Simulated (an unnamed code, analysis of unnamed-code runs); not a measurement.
# The substitutional impurity Mn_B in BP (F-43m) at charge −1

How does the lattice of BP (F-43m) respond to Mn_B at charge −1, and which states lie at the filling edge? The model is a cell of 64 host atoms with 1 B taken out and 1 Mn put in.

Main program and level: unnamed code; plane-wave PAW DFT, PBE+U (2 eV); relaxation and single points of a defect supercell at fixed charge in a uniform background.

**1. Starting point**

The cell holds 64 atoms: 31 B, 32 P and 1 Mn. Cell: a = 9.097 Å, b = 9.097 Å, c = 9.097 Å, α = 90.0°, β = 90.0°, γ = 90.0°. It derives from BP (space group F-43m). Nearest the centre at fractional (0.500, 0.500, 0.500): Mn57 at 0.00 Å, P31 at 1.97 Å, P53 at 1.97 Å, P8 at 1.97 Å, P46 at 1.97 Å, B28 at 3.22 Å, B19 at 3.22 Å, B12 at 3.22 Å. The cell carries charge −1.

Screening for the image-charge correction: ε∞ = 9.16, ε0 = 9.26, computed on the host (DFPT, PBE).

The cell's shortest repeat is 9.1 Å.

Spin is on, and the cell's moment is fixed at 5 μB.

**2. Relaxation, PBE+U (2 eV)**

Each atom starts 0.05 Å or so off its site in a random direction: a symmetric start keeps its symmetry, and would miss off-centre moves and Jahn–Teller distortions. Forces are taken at the zone centre alone. The cell holds 1 electron more than the neutral one, with a uniform background that keeps it neutral on the whole. The moment is locked at 5 μB to get this spin state; other moments, where tried, are runs of their own.

File qm1_M5.relax_smeared/input.yaml:

```yaml
crystal:
  lattice:
    - [9.09680938, 0.0, 0.0]
    - [0.0, 0.0, -9.09680938]
    - [0.0, 9.09680938, 0.0]
  atoms:
    - { symbol: B, position: [0.0, 0.0, 0.0] }
    - { symbol: B, position: [0.0, 0.25, 0.25] }
    - { symbol: B, position: [0.25, 0.0, 0.25] }
    - { symbol: B, position: [0.25, 0.25, 0.0] }
    - { symbol: P, position: [0.125, 0.125, 0.375] }
    - { symbol: P, position: [0.125, 0.375, 0.125] }
    - { symbol: P, position: [0.375, 0.125, 0.125] }
    - { symbol: P, position: [0.375, 0.375, 0.375] }
    - { symbol: B, position: [0.0, 0.0, 0.5] }
    - { symbol: B, position: [0.0, 0.25, 0.75] }
    - { symbol: B, position: [0.25, 0.0, 0.75] }
    - { symbol: B, position: [0.25, 0.25, 0.5] }
    - { symbol: P, position: [0.125, 0.125, 0.875] }
    - { symbol: P, position: [0.125, 0.375, 0.625] }
    - { symbol: P, position: [0.375, 0.125, 0.625] }
    - { symbol: P, position: [0.375, 0.375, 0.875] }
    - { symbol: B, position: [0.0, 0.5, 0.0] }
    - { symbol: B, position: [0.0, 0.75, 0.25] }
    - { symbol: B, position: [0.25, 0.5, 0.25] }
    - { symbol: B, position: [0.25, 0.75, 0.0] }
    - { symbol: P, position: [0.125, 0.625, 0.375] }
    - { symbol: P, position: [0.125, 0.875, 0.125] }
    - { symbol: P, position: [0.375, 0.625, 0.125] }
    - { symbol: P, position: [0.375, 0.875, 0.375] }
    - { symbol: B, position: [0.0, 0.5, 0.5] }
    - { symbol: B, position: [0.0, 0.75, 0.75] }
    - { symbol: B, position: [0.25, 0.5, 0.75] }
    - { symbol: B, position: [0.25, 0.75, 0.5] }
    - { symbol: P, position: [0.125, 0.625, 0.875] }
    - { symbol: P, position: [0.125, 0.875, 0.625] }
    - { symbol: P, position: [0.375, 0.625, 0.625] }
    - { symbol: P, position: [0.375, 0.875, 0.875] }
    - { symbol: B, position: [0.5, 0.0, 0.0] }
    - { symbol: B, position: [0.5, 0.25, 0.25] }
    - { symbol: B, position: [0.75, 0.0, 0.25] }
    - { symbol: B, position: [0.75, 0.25, 0.0] }
    - { symbol: P, position: [0.625, 0.125, 0.375] }
    - { symbol: P, position: [0.625, 0.375, 0.125] }
    - { symbol: P, position: [0.875, 0.125, 0.125] }
    - { symbol: P, position: [0.875, 0.375, 0.375] }
    - { symbol: B, position: [0.5, 0.0, 0.5] }
    - { symbol: B, position: [0.5, 0.25, 0.75] }
    - { symbol: B, position: [0.75, 0.0, 0.75] }
    - { symbol: B, position: [0.75, 0.25, 0.5] }
    - { symbol: P, position: [0.625, 0.125, 0.875] }
    - { symbol: P, position: [0.625, 0.375, 0.625] }
    - { symbol: P, position: [0.875, 0.125, 0.625] }
    - { symbol: P, position: [0.875, 0.375, 0.875] }
    - { symbol: B, position: [0.5, 0.5, 0.0] }
    - { symbol: B, position: [0.5, 0.75, 0.25] }
    - { symbol: B, position: [0.75, 0.5, 0.25] }
    - { symbol: B, position: [0.75, 0.75, 0.0] }
    - { symbol: P, position: [0.625, 0.625, 0.375] }
    - { symbol: P, position: [0.625, 0.875, 0.125] }
    - { symbol: P, position: [0.875, 0.625, 0.125] }
    - { symbol: P, position: [0.875, 0.875, 0.375] }
    - { symbol: Mn, position: [0.5, 0.5, 0.5], spin: 5.0 }
    - { symbol: B, position: [0.5, 0.75, 0.75] }
    - { symbol: B, position: [0.75, 0.5, 0.75] }
    - { symbol: B, position: [0.75, 0.75, 0.5] }
    - { symbol: P, position: [0.625, 0.625, 0.875] }
    - { symbol: P, position: [0.625, 0.875, 0.625] }
    - { symbol: P, position: [0.875, 0.625, 0.625] }
    - { symbol: P, position: [0.875, 0.875, 0.875] }
  host:
    repeats: [2, 2, 2]
    atoms:
      - { symbol: B, position: [0.0, 0.0, 0.0] }
      - { symbol: B, position: [0.0, 0.5, 0.5] }
      # ... 6 more atoms of the perfect host
total_charge: -1
basis:
  ecutwfc: 420
  xc_grid: 2
hamiltonian:
  xc: pbe
  hubbard: { sites: [{ species: Mn, l: d, u_eff: 2.0 }] }
kpoints:
  mp_grid: { grid: [1, 1, 1] }
magnetization:
  spin_polarized: true
  initial_magnetization: 5
  spin_locking: { lock_magnetization: hard }
scf:
  occupations: { method: fermi_dirac, width: 0.01 }
  max_iter: 100
output:
  forces: true
  charged_corrections:
    epsilon: 9.16
    static_epsilon: 9.26
    defect_position: [0.5, 0.5, 0.5]
relax:
  f_tol: 0.01
  max_steps: 80
  random_displacement: { amplitude: 0.05, seed: 6221 }
checkpoint:
  write: "../qm1_M5.relax_smeared.run"
  compress: false
  write_wavefunctions: true
  write_every: 100000
```

Command:

```
> dft run input.yaml --threads 4 --pin off --max-ram 7536MiB --backend cpu --events-out ev --progress --plain --runs-dir out
```

Numbers of over 12 decimals in the logs are rounded to 6 here.

Output:

```text
[... repeated set-up lines and file paths are left out, and long positions are rounded to six places ...]
B: projections on atomic orbitals take those of the free atom [He] 2s2 2p1, of charge +0.00 (hamiltonian.pseudopotentials.projection_atoms); the dataset's partial waves leave at most 3.0e-9 of an orbital's norm unspanned inside its sphere
P: projections on atomic orbitals take those of the free atom [Ne] 3s2 3p3, of charge +0.00 (hamiltonian.pseudopotentials.projection_atoms); the dataset's partial waves leave at most 1.0e-7 of an orbital's norm unspanned inside its sphere
Mn: projections on atomic orbitals take those of the free atom [Ne] 3s2 3p6 3d5 4s2, of charge +0.00 (hamiltonian.pseudopotentials.projection_atoms); the dataset's partial waves leave at most 9.0e-7 of an orbital's norm unspanned inside its sphere
Engine: dft, aarch64-unknown-linux-gnu
Pseudopotentials: kind: paw
Pseudopotential: B, paw, valence charge 3, recommended cutoff 420 eV (normal), B.paw
Pseudopotential: P, paw, valence charge 5, recommended cutoff 420 eV (normal), P.paw
Pseudopotential: Mn, paw, valence charge 15, recommended cutoff 420 eV (normal), Mn.paw
Functional definition: PBE
  parameter kappa = 0.804
  parameter beta = 0.066725
  exchange = pbe_x(kappa = kappa, mu = beta*pi^2/3)
  correlation = pbe_c(beta = beta)
Crystal: 64 atoms, lattice volume = 752.779 Å³
Basis set: ecut = 420 eV, 14771 PW (Γ), exchange–correlation on 128×128×128 points (8 copies of the dense FFT grid, shifted against one another)
Bands: 201, of which v1, the nominal top of the filled ones, is band 135 counted from 1 (134 counted from 0)
Symmetry: 1 space group operations
k-points: 1
Non-local potential: B, projectors of the file, l = 0: 2, l = 1: 2, l = 2: 1
Non-local potential: P, projectors of the file, l = 0: 2, l = 1: 2, l = 2: 2
Non-local potential: Mn, projectors of the file, l = 0: 3, l = 1: 2, l = 2: 3, l = 3: 1
PAW form: soft (Blöchl's): semilocal exchange-correlation on the pseudo side does not see the compensation charge
PAW one-centre angular grid: B, 110 points (default); XC on 64 Gauss nodes
PAW one-centre angular grid: P, 110 points (default); XC on 64 Gauss nodes
PAW one-centre angular grid: Mn, 590 points (default); XC on 64 Gauss nodes
Initial density: superposition of atomic densities (chi_scale 0.1, normalization cell, long waves kept (reshape's long-wave potential 0.22 eV rms))
Starting moments: Σ|m| = 5 μB on 1 of 64 sites
Initial wavefunctions: pseudopotential atomic-orbital guess
Functional: x = pbe(κ = 0.804, μ = 0.219515), c = pbe(β = 0.066725)
SCF iter   1: F=—  HF=-32945.734149 eV  |F-HF|=—  |Δ(HF+E_count)|=         —  Δρ=9.38e-2 (↑4.59e-2 ↓9.38e-2)  dr2=1.79e2  dr2_m=1.16e1  M=5.000 μB ∫|m|=5.012 μB  β_m=0.30  ethr=3.10e-3  ⟨swp⟩=8.0  Hψ=1968  notcnv=0  defer=46
preconditioner: auto → Resta (q_TF=auto, 2.298 Å⁻¹)  ε∞=5.1  [insulator: Δε(μ)=0.047 eV  Ē_g=10.736 eV  σ=0.010 eV  W_gap=0.83  n_scr=170 (ndim 8)  ℏωp=21.9 eV  f_vac=0.000  D(μ)=16.44/eV (n_scr^D=92)  ε∞_Penn≈5.1]
spin=Collinear: Resta preconditioning applied to the charge; magnetization (m = ρ↑ − ρ↓) channel mixes plain (no charge-response kernel on spin).
SCF iter   2: F=—  HF=-32928.697772 eV  |F-HF|=—  |Δ(HF+E_count)|=    1.70e1  Δρ=6.20e-2 (↑6.20e-2 ↓3.47e-2)  dr2=5.97e1  dr2_m=2.82e0  M=5.000 μB ∫|m|=5.104 μB  β_m=0.30  ethr=3.10e-3  ⟨swp⟩=4.5  Hψ=829  notcnv=0  defer=112
SCF iter   3: F=—  HF=-32920.572138 eV  |F-HF|=—  |Δ(HF+E_count)|=    8.13e0  Δρ=2.71e-2 (↑2.26e-2 ↓2.71e-2)  dr2=2.01e1  dr2_m=5.11e-1  M=5.000 μB ∫|m|=5.075 μB  β_m=0.37  ethr=3.10e-3  ⟨swp⟩=4.0  Hψ=768  notcnv=0  defer=113
SCF iter   4: F=—  HF=-32916.802815 eV  |F-HF|=—  |Δ(HF+E_count)|=    3.77e0  Δρ=1.45e-2 (↑1.11e-2 ↓1.45e-2)  dr2=4.96e0  dr2_m=2.23e-1  M=5.000 μB ∫|m|=5.137 μB  β_m=0.47  ethr=3.10e-3  ⟨swp⟩=4.0  Hψ=655  notcnv=0  defer=119
SCF iter   5: F=—  HF=-32915.874509 eV  |F-HF|=—  |Δ(HF+E_count)|=   9.28e-1  Δρ=5.15e-3 (↑4.41e-3 ↓5.15e-3)  dr2=2.99e-1  dr2_m=1.04e-1  M=5.000 μB ∫|m|=5.215 μB  β_m=0.73  ethr=1.84e-3  ⟨swp⟩=2.5  Hψ=444  notcnv=0  defer=119
SCF iter   6: F=—  HF=-32915.933071 eV  |F-HF|=—  |Δ(HF+E_count)|=   5.86e-2  Δρ=2.29e-3 (↑1.11e-3 ↓2.29e-3)  dr2=2.66e-2  dr2_m=1.74e-2  M=5.000 μB ∫|m|=5.238 μB  β_m=0.83  ethr=1.11e-4  ⟨swp⟩=4.5  Hψ=674  notcnv=0  defer=113
SCF iter   7: F=—  HF=-32915.945497 eV  |F-HF|=—  |Δ(HF+E_count)|=   1.24e-2  Δρ=9.92e-4 (↑6.59e-4 ↓9.92e-4)  dr2=1.87e-3  dr2_m=4.49e-3  M=5.000 μB ∫|m|=5.241 μB  β_m=0.92  ethr=9.88e-6  ⟨swp⟩=3.0  Hψ=527  notcnv=0  defer=113
SCF iter   8: F=—  HF=-32915.947837 eV  |F-HF|=—  |Δ(HF+E_count)|=   2.34e-3  Δρ=4.41e-4 (↑1.52e-4 ↓4.41e-4)  dr2=9.97e-4  dr2_m=5.85e-4  M=5.000 μB ∫|m|=5.239 μB  β_m=0.96  ethr=6.96e-7  ⟨swp⟩=2.0  Hψ=638  notcnv=0  defer=113
SCF iter   9: F=—  HF=-32915.948041 eV  |F-HF|=—  |Δ(HF+E_count)|=   2.04e-4  Δρ=1.37e-4 (↑1.04e-4 ↓1.37e-4)  dr2=3.73e-5  dr2_m=9.33e-5  M=5.000 μB ∫|m|=5.238 μB  β_m=0.98  ethr=3.71e-7  ⟨swp⟩=2.0  Hψ=471  notcnv=0  defer=113
SCF iter  10: F=—  HF=-32915.948103 eV  |F-HF|=—  |Δ(HF+E_count)|=   6.21e-5  Δρ=3.36e-5 (↑3.36e-5 ↓2.02e-5)  dr2=2.50e-5  dr2_m=5.59e-7  M=5.000 μB ∫|m|=5.237 μB  β_m=0.93  ethr=1.39e-8  ⟨swp⟩=2.5  Hψ=615  notcnv=0  defer=113
SCF iter  11: F=—  HF=-32915.948102 eV  |F-HF|=—  |Δ(HF+E_count)|=   6.15e-7  Δρ=1.93e-5 (↑1.52e-5 ↓1.93e-5)  dr2=1.16e-5  dr2_m=4.97e-8  M=5.000 μB ∫|m|=5.237 μB  β_m=0.72  ethr=9.31e-9  ⟨swp⟩=2.5  Hψ=563  notcnv=0  defer=113
SCF iter  12: F=-32915.948101 eV  HF=-32915.948101 eV  |F-HF|=6.58e-7  |Δ(HF+E_count)|=   7.28e-7  Δρ=5.18e-6 (↑3.66e-6 ↓5.18e-6)  dr2=7.95e-7  dr2_m=7.85e-9  M=5.000 μB ∫|m|=5.237 μB  ethr=9.29e-10  ⟨swp⟩=2.0  Hψ=1053  notcnv=0
SCF 1 converged in 12 iterations: F = -32915.948101 eV  dr2 = 7.95e-7
  greatest PAW one-centre occupation: 1.003 electrons in one spin orbital (limit 2), on the Mn atom at site 56 (counted from 0), in its partial waves of l = 1
relax step   1: F+E_penalty+E_count = -32915.94810063 eV  Δ(F+E_penalty+E_count) = +0.000e0 eV  max|allowed force component| = 4.604e0 eV/Å  Δτ_max = 0.0000 Å  (12 SCF iters, dr2 threshold 2.50e-6 eV, accepted)
[... the SCF cycles and remarks between the steps are left out from here to the last step ...]
relax step   2: F+E_penalty+E_count = -32919.62587796 eV  Δ(F+E_penalty+E_count) = -3.678e0 eV  max|allowed force component| = 1.526e0 eV/Å  Δτ_max = 0.1956 Å  (8 SCF iters, dr2 threshold 1.00e-4 eV, accepted)
relax step   3: F+E_penalty+E_count = -32920.29613150 eV  Δ(F+E_penalty+E_count) = -6.703e-1 eV  max|allowed force component| = 1.045e-1 eV/Å  Δτ_max = 0.0970 Å  (6 SCF iters, dr2 threshold 1.00e-4 eV, accepted)
relax step   4: F+E_penalty+E_count = -32920.30349292 eV  Δ(F+E_penalty+E_count) = -7.361e-3 eV  max|allowed force component| = 1.570e-2 eV/Å  Δτ_max = 0.0133 Å  (6 SCF iters, dr2 threshold 6.82e-7 eV, accepted)
SCF iter   1: F=—  HF=-32920.302819 eV  |F-HF|=—  |Δ(HF+E_count)|=         —  Δρ=1.68e-4 (↑1.31e-4 ↓1.68e-4)  dr2=1.26e-4  dr2_m=1.23e-4  M=5.000 μB ∫|m|=5.324 μB  β_m=0.30  ethr=6.91e-7  ⟨swp⟩=4.5  Hψ=945  notcnv=0  defer=113
SCF iter   2: F=—  HF=-32920.303585 eV  |F-HF|=—  |Δ(HF+E_count)|=   7.66e-4  Δρ=1.17e-4 (↑9.60e-5 ↓1.17e-4)  dr2=5.33e-5  dr2_m=6.17e-5  M=5.000 μB ∫|m|=5.324 μB  β_m=0.63  ethr=4.68e-8  ⟨swp⟩=2.0  Hψ=601  notcnv=0  defer=113
SCF iter   3: F=—  HF=-32920.303630 eV  |F-HF|=—  |Δ(HF+E_count)|=   4.42e-5  Δρ=7.17e-5 (↑7.17e-5 ↓6.00e-5)  dr2=1.47e-4  dr2_m=1.56e-6  M=5.000 μB ∫|m|=5.325 μB  β_m=0.44  ethr=1.98e-8  ⟨swp⟩=2.0  Hψ=566  notcnv=0  defer=113
SCF iter   4: F=—  HF=-32920.303614 eV  |F-HF|=—  |Δ(HF+E_count)|=   1.56e-5  Δρ=7.90e-6 (↑7.90e-6 ↓6.35e-6)  dr2=1.13e-6  dr2_m=1.17e-7  M=5.000 μB ∫|m|=5.324 μB  β_m=0.58  ethr=1.98e-8  ⟨swp⟩=2.0  Hψ=560  notcnv=0  defer=113
SCF iter   5: F=-32920.303614 eV  HF=-32920.303614 eV  |F-HF|=2.56e-8  |Δ(HF+E_count)|=   1.24e-7  Δρ=1.92e-6 (↑1.81e-6 ↓1.92e-6)  dr2=4.34e-8  dr2_m=1.16e-8  M=5.000 μB ∫|m|=5.324 μB  ethr=3.72e-11  ⟨swp⟩=3.0  Hψ=1255  notcnv=0
SCF 5 converged in 5 iterations: F = -32920.303614 eV  dr2 = 4.34e-8
relax step   5: F+E_penalty+E_count = -32920.30361411 eV  Δ(F+E_penalty+E_count) = -1.212e-4 eV  max|allowed force component| = 1.053e-3 eV/Å  Δτ_max = 0.0027 Å  (5 SCF iters, accepted)
NSCF: frozen V_eff on 1 k-points
the band table was solved once a step of the walk had ended and its energy, with any forces and stress, was formed, with the checks that follow a solve (1744 applications of the Hamiltonian). They found nothing against the state; [...]
SCF converged after 5 iterations
Magnetization: 5.0000 μB (137.0000 up, 132.0000 down)
Absolute magnetization: 5.3310 μB (∫|ρ↑−ρ↓|, with the PAW one-centre terms)
Spin contamination: 0.1222 ħ² per cell (⟨S²⟩ above its minimum at these occupations)
Per-site moments (μB) at R_I (Å): [(0.00657312, 0.814149), (-0.00162832, 0.811802), (-0.00162576, 0.811797), [... 61 left out ...]
Free energy (F): -32920.303614 eV
Harris-Foulkes:  -32920.303614 eV  (|F-HF|=2.56e-8)
Internal energy: -32920.303614 eV  (E = F + TS)
E sigma→0 (E₀):  -32920.303614 eV
Fermi energy:    10.431911 (↑ 10.517963, ↓ 9.988962) eV
--- Per-component energies (eV) ---
  E_band       = 439.847571
  E_kinetic    = 4203.069028
  E_local      = -5318.065298  (includes V_loc(G=0)·N_el)
  E_nonlocal   = 1677.771382
  E_hartree    = 1927.097205
  E_xc         = -3134.241498
  E_vxc        = -3346.397819  (∫ρ·V_xc dr)
  E_hubbard    = 0.959745  (on-site DFT+U / exact-exchange correction)
  E_vhub       = -3.755519  (the Hubbard potential's part of the band-sum identity)
  E_paw        = -21960.456586  (= ΣΔE_a)
  E_vpaw       = -626.970566  (= ΣTr[D̂ρ^β])
  E_aug_tail   = 0.000001  (compensation charges beyond the density's cutoff)
  E_ewald      = -10316.437593
  E_smearing   = -0.000000  (= −TS)
  E_closure    = 0.000000  (closes the sum)
  E_deformation_potential = -16.400281  (in the stress; not in F)
  Σ components = -32920.303614   (vs F -32920.303614, Δ=0.00e0)
--- Forces (eV/Å), atoms counted from 1 ---
  atom   1  B     -0.00048578     0.00027139     0.00074477
  atom   2  B      0.00036265     0.00020416    -0.00010131
  [... 5 atoms left out ...]
  atom   8  P      0.00032565     0.00031832     0.00003575
  [... 3 atoms left out ...]
  atom  12  B     -0.00021237    -0.00026302    -0.00051156
  [... 6 atoms left out ...]
  atom  19  B      0.00007620    -0.00052217    -0.00009805
  [... 7 atoms left out ...]
  atom  27  B      0.00027534    -0.00078673    -0.00013800
  [... 3 atoms left out ...]
  atom  31  P     -0.00016320     0.00001994     0.00075451
  [... 10 atoms left out ...]
  atom  42  B     -0.00047950     0.00008242    -0.00014583
  [... 1 atom left out ...]
  atom  44  B     -0.00030443     0.00035072     0.00014003
  [... 1 atom left out ...]
  atom  46  P      0.00040943     0.00046398     0.00027430
  [... 6 atoms left out ...]
  atom  53  P     -0.00066404     0.00062625     0.00013381
  [... 3 atoms left out ...]
  atom  57  Mn    -0.00019244     0.00009037     0.00043368
  [... 7 atoms left out ...]
  max |Σ_I F_I| component: 9.62e-5 eV/Å
--- Charged-cell corrections in eV (Makov–Payne, q = -1.000 e, ε = 9.260) ---
  F (periodic)     = -32920.303614  (uncorrected; the corrections below are reported, never added to it)
  E_corr1          = +0.242508  (monopole, q²α_M/2εL)
  F Makov-Payne    = -32920.061106  (F + E_corr1; no measured alignment; for a localised charge, not one spread in a band: unchecked)
  no potential alignment in this run, which stands beside a crystal: run the host's input off dft write-host-input, and read the two finished runs by dft place-levels (neither reads a slab, a wire or a sheet, whose cell leaves a vacuum)
--- Band table (eV) ---
  k-point 0 ↑: bands = ["-70.6561", "-39.4429", "-39.4428", "-39.4424", [... 193 left out ...] "15.9243", "16.0194", "16.0194", "16.0911"]
  k-point 0 ↓: bands = ["-66.9033", "-35.7669", "-35.7668", "-35.7668", [... 193 left out ...] "15.9722", "16.1335", "16.1335", "16.1335"]
Occupation matrices written to <dir>
--- The result so far, ahead of a search for a lower minimum behind the relaxation; the run's own can be another ---
--- Relaxed structure (5 steps of the walk, 5 accepted, 0 SCFs on fresh bases) ---
  F+E_penalty+E_count = -32920.30361411 eV   max|allowed force component| = 1.053e-3 eV/Å
  atoms:
    - { symbol: B, position: [-0.000374, -0.000147, -0.000294] }
    - { symbol: B, position: [-0.000629, 0.249957, 0.249819] }
    [... 5 atoms left out ...]
    - { symbol: P, position: [0.358212, 0.358435, 0.358307] }
    [... 3 atoms left out ...]
    - { symbol: B, position: [0.245373, 0.245588, 0.498776] }
    [... 6 atoms left out ...]
    - { symbol: B, position: [0.245363, 0.498902, 0.245464] }
    [... 7 atoms left out ...]
    - { symbol: B, position: [0.245364, 0.500777, 0.753966] }
    [... 3 atoms left out ...]
    - { symbol: P, position: [0.358202, 0.641260, 0.641133] }
    [... 10 atoms left out ...]
    - { symbol: B, position: [0.500559, 0.245598, 0.753947] }
    [... 1 atom left out ...]
    - { symbol: B, position: [0.753869, 0.245589, 0.500644] }
    [... 1 atom left out ...]
    - { symbol: P, position: [0.641017, 0.358450, 0.641097] }
    [... 6 atoms left out ...]
    - { symbol: P, position: [0.641073, 0.641290, 0.358253] }
    [... 3 atoms left out ...]
    - { symbol: Mn, position: [0.499638, 0.499906, 0.499672] }
    [... 71 atoms left out ...]
```

The job ended after 75 s (4 threads of Arm Neoverse V2, shared host; peak memory 1.3 GiB).

Relaxation path:

| step | energy less that of the first step (eV) | largest force component (eV/Å) |
| --- | --- | --- |
| 1 | 0.0000 | 4.6037 |
| 2 | -3.6778 | 1.5258 |
| 3 | -4.3480 | 0.1045 |
| 4 | -4.3554 | 0.0157 |
| 5 | -4.3555 | 0.0011 |

The atoms that moved most (Å, from the sites as typed, ahead of the random displacement, the mean shift of all atoms taken out):

| atom | dx | dy | dz | length |
| --- | --- | --- | --- | --- |
| P53 | 0.150 | -0.150 | -0.150 | 0.259 |
| P31 | -0.149 | 0.149 | -0.149 | 0.259 |
| P8 | -0.149 | -0.149 | 0.149 | 0.259 |
| P46 | 0.149 | 0.149 | 0.149 | 0.258 |
| B51 | 0.039 | -0.039 | -0.008 | 0.055 |
| B27 | -0.039 | 0.039 | -0.008 | 0.055 |
| B50 | 0.008 | -0.039 | -0.039 | 0.055 |
| B60 | 0.039 | -0.008 | -0.039 | 0.055 |

The largest force component ends at 0.0011 eV/Å, within the tolerance of 0.01 eV/Å. The energy fell by 4.36 eV, counted from the randomly displaced start.

Neighbours of Mn57 at the end:

| atom | distance (Å) |
| --- | --- |
| P53 | 2.228 |
| P31 | 2.228 |
| P46 | 2.228 |
| P8 | 2.228 |
| B50 | 3.270 |
| B60 | 3.270 |
| B28 | 3.271 |
| B51 | 3.271 |
| B58 | 3.271 |
| B19 | 3.271 |
| B59 | 3.271 |
| B34 | 3.271 |
| B44 | 3.271 |
| B27 | 3.271 |
| B42 | 3.271 |
| B12 | 3.271 |

(Continued in part 2 of 2.)

[Logs are printed without paths, hosts, clocks, repeated set-up lines and the standing remarks that a program may print on its own settings, such as how far it seeks lower states.]

[Hosts, paths, dates, database ids (printed as entryN), source tags and the programs' standing remarks are cut or masked in the printed files.]

[A defect's name tells the site on which it was built; relaxed atoms can leave that site.]

[For some hosts the program warned that the k-mesh of the response run may be too coarse for force constants and the static dielectric constant; such warnings are not shown here.]
